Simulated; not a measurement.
# BiTe3As (model structure): convergence and level of theory in optics, part 2 of 2

Settings are changed, step by step, from a base run on BiTe3As (model structure). The cell was made here by substitution or stacking, whether or not such a phase is known. It was built so: 1 of the 2 Bi atoms of the cell replaced by As in the R-3m structure of Bi2Te3.

DFT, PBE, plane-wave PAW, default files, scalar-relativistic, independent-particle optical response without local fields.

So far, electronic dielectric constant ε∞, mean over x, y and z (by symmetry where fewer were run): step 3 (spectrum) 43.4.

**6. All-electron LAPW**

The same functional with all electrons and no frozen core.

This step: DFT, PBE, all-electron LAPW, scalar-relativistic, independent-particle optical response without local fields.

input.yaml reads:

```yaml
crystal:
  lattice:
    - [2.1339037051, 1.2320098786, 10.313094664]
    - [-2.1339037051, 1.2320098786, 10.313094664]
    - [0.0, -2.4640197572, 10.313094664]
  atoms:
    - { symbol: Bi, position: [0.3957633606, 0.3957633606, 0.3957633606] }
    - { symbol: Te, position: [0.7882086075, 0.7882086075, 0.7882086075] }
    - { symbol: Te, position: [0.2204996769, 0.2204996769, 0.2204996769] }
    - { symbol: Te, position: [-0.006790888, -0.006790888, -0.006790888] }
    - { symbol: As, position: [0.602319243, 0.602319243, 0.602319243] }
kpoints:
  mp_grid: { grid: [6, 6, 6] }
scf:
  occupations: { method: fixed }
hamiltonian:
  xc: pbe
  pseudopotentials: { kind: all_electron, lapw: {} }
output:
  optics:
    e_range: [0, 22]
    de: 0.05
    sigma: 0.1
    nscf_kmesh: { grid: [10, 10, 10] }
    bands: { spectra_wanted_up_to: 22 }
```

Run with:

```console
dft run input.yaml --threads 4 --pin off --max-ram 8192MiB --backend cpu --events-out ev --progress --plain --runs-dir out
```

Numbers of over 12 decimals in the logs are rounded to 6 here.

Output:

```text
[...]
Crystal: 5 atoms, lattice volume = 162.678 Å³
Basis set: ecut = 251.427487 eV, 1497 PW (Γ), FFT grids on a1−a3, a2−a3, a3, exchange–correlation at level 2
Bands: 80, of which v1, the nominal top of the filled ones, is band 66 counted from 1 (65 counted from 0)
[...]
k-points: 32 of 216 (time reversal used)
[...]
SCF 1 converged in 17 iterations: F = -1201883.505944 eV  dr2 = 4.65e-12
[...]
SCF converged after 17 iterations
Free energy (F): -1201883.505944 eV
[...]
Fermi energy:    10.618481 eV
[...]
(head of the table of spectra)
# eps_inf(xx yy zz) = 45.085252 45.085252 41.220240
# eps_inf_bands = summed_not_served
# eps_inf_summed_bands(xx yy zz) = 45.085252 45.085252 41.220240
# eps_inf_relative_error = 0.0326
# f_sum_n_eff(xx yy zz) = 63.874415 63.874415 63.819387 of n_electrons = 132.000000
# n_bands = 167
# n_bands_set_by = photon_energy
# valid_up_to_ev = 34.130445
# evaluated_top_ev = 221.100000
```

Wall time 3.5 min (4 threads of Intel Xeon Platinum 8375C at 2.90GHz (Ice Lake), shared host); peak memory 2.3 GiB; 14 min of CPU time.

This step gave:

- electronic dielectric constant ε∞, mean over x, y and z (by symmetry where fewer were run): 43.80
- centre of weight of the strongest loss peak in the window: 16.54 eV
- least direct gap on the mesh: 0.3964 eV
- bands summed: 167
- spectra valid up to: 34.13 eV
- electrons in the f-sum: 63.87

The sum runs over mesh points 0.17 Å⁻¹ apart with no interpolation, so peaks are partly noise of the mesh and static values carry its error.

The runs together, line E ∥ x or y. Table of Im ε, E ∥ x or y by photon energy; read off at these points:

| photon energy (eV) | base run | all-electron LAPW |
| --- | --- | --- |
| 0.00 | 0 | 0 |
| 0.50 | 0.976 | 2.73 |
| 1.00 | 33.9 | 38.8 |
| 1.50 | 83.7 | 90.0 |
| 1.60 | 85.3 | 83.0 |
| 2.00 | 56.5 | 50.5 |
| 2.50 | 18.4 | 20.3 |
| 3.00 | 8.45 | 8.87 |
| 3.50 | 4.29 | 4.67 |
| 4.00 | 3.01 | 3.15 |
| 4.50 | 2.56 | 2.69 |
| 5.00 | 2.66 | 2.55 |
| 5.50 | 2.73 | 2.57 |
| 6.00 | 3.38 | 3.38 |
| 6.50 | 4.69 | 4.02 |
| 7.00 | 5.01 | 5.06 |
| 7.50 | 4.91 | 4.65 |
| 8.00 | 3.55 | 3.73 |
| 8.50 | 2.54 | 2.72 |
| 9.00 | 1.90 | 1.83 |
| 9.50 | 1.60 | 1.62 |
| 10.00 | 1.40 | 1.35 |
| 10.50 | 1.26 | 1.20 |
| 11.00 | 1.06 | 1.17 |
| 11.50 | 0.953 | 0.899 |
| 12.00 | 0.858 | 0.861 |
| 12.50 | 0.794 | 0.770 |
| 13.00 | 0.735 | 0.728 |
| 13.50 | 0.692 | 0.720 |
| 14.00 | 0.600 | 0.569 |
| 14.50 | 0.621 | 0.642 |
| 15.00 | 0.529 | 0.580 |
| 15.50 | 0.414 | 0.393 |
| 16.00 | 0.261 | 0.265 |
| 16.50 | 0.224 | 0.231 |
| 17.00 | 0.216 | 0.214 |
| 17.50 | 0.225 | 0.223 |
| 18.00 | 0.212 | 0.211 |
| 18.50 | 0.187 | 0.188 |
| 19.00 | 0.173 | 0.171 |
| 19.50 | 0.159 | 0.159 |
| 20.00 | 0.150 | 0.147 |
| 20.50 | 0.132 | 0.128 |
| 21.00 | 0.116 | 0.116 |
| 21.50 | 0.105 | 0.0984 |
| 22.00 | 0.0994 | 0.107 |

ε∞ goes from 43.4 to 43.8, the least direct gap stays at 0.396 eV and the centre of weight of the strongest loss peak goes from 16.4 to 16.5 eV, in 75 % of the base run's time. This run lacks the estimate for the higher bands; the summed bands alone gave 43.3 in the other. Part of this change is the error of a sum at mesh points without interpolation, not the method.

**7. Cost and result**

Times are for 4 threads of Intel Xeon Platinum 8375C at 2.90GHz (Ice Lake), shared host. The series side by side:

| no. | run | electronic dielectric constant ε∞, mean over x, y and z (by symmetry where fewer were run) | centre of weight of the strongest loss peak in the window (eV) | least direct gap on the mesh (eV) | time | memory (GiB) |
| --- | --- | --- | --- | --- | --- | --- |
| 1 | spectrum | 43.36 | 16.41 | 0.3960 | 4.6 min | 4.2 |
| 2 | sum at the mesh points, 9×9×9 (k not converged) | 44.30 | 16.41 | 0.3960 | 56 s | 2.0 |
| 3 | norm-conserving files | 43.40 | 16.36 | 0.3970 | 18 min | 5.8 |
| 4 | all-electron LAPW (k not converged) | 43.80 | 16.54 | 0.3964 | 3.5 min | 2.3 |

**8. Outcome**

| Quantity | Value |
| --- | --- |
| electronic dielectric constant ε∞, mean over x, y and z (by symmetry where fewer were run) (independent particles) | 43.4 |
| absorption onset, first axis (α over 10⁴ cm⁻¹, or the direct gap if that lies higher) | 0.566 eV |
| main peak of Im epsilon, first axis | 1.61 eV |
| centre of weight of the strongest loss peak in the window, first axis | 16.4 eV |
| photocurrent from vertical transitions in a film 500 nm thick on a perfect mirror (two passes), AM1.5G, no front reflection, all carriers collected | 64.5 mA/cm² |

ε∞ moves most in “sum at the mesh points, 9×9×9” (+2 %) and “all-electron LAPW” (+1 %, partly through the sum over k). It changes by under 1 % in “norm-conserving files”. The absorption coefficient passes 10⁴ cm⁻¹ at 0.57 eV, in the infrared, so it absorbs across the visible. Across the runs of step 7 the electronic dielectric constant ε∞, mean over x, y and z (by symmetry where fewer were run) runs from 43.4 (spectrum) to 44.3 (sum at the mesh points, 9×9×9 (k not converged)), while the wall time spans a factor of 20. Excitons and phonon-assisted transitions are missing, and so are local fields; PBE gaps are as a rule too small, which pulls the onset down and ε∞ up, while the missing spin-orbit coupling works the other way with such heavy atoms. In the base run ε includes the program's bounded estimate of what the bands above those summed add. Spin-orbit coupling is left out although heavy atoms are present.

[Logs are printed without paths, hosts, clocks, repeated set-up lines and the standing remarks that a program may print on its own settings, such as how far it seeks lower states.]

[Hosts, paths, dates, database ids (printed as entryN), source tags and the programs' standing remarks are cut or masked in the printed files.]
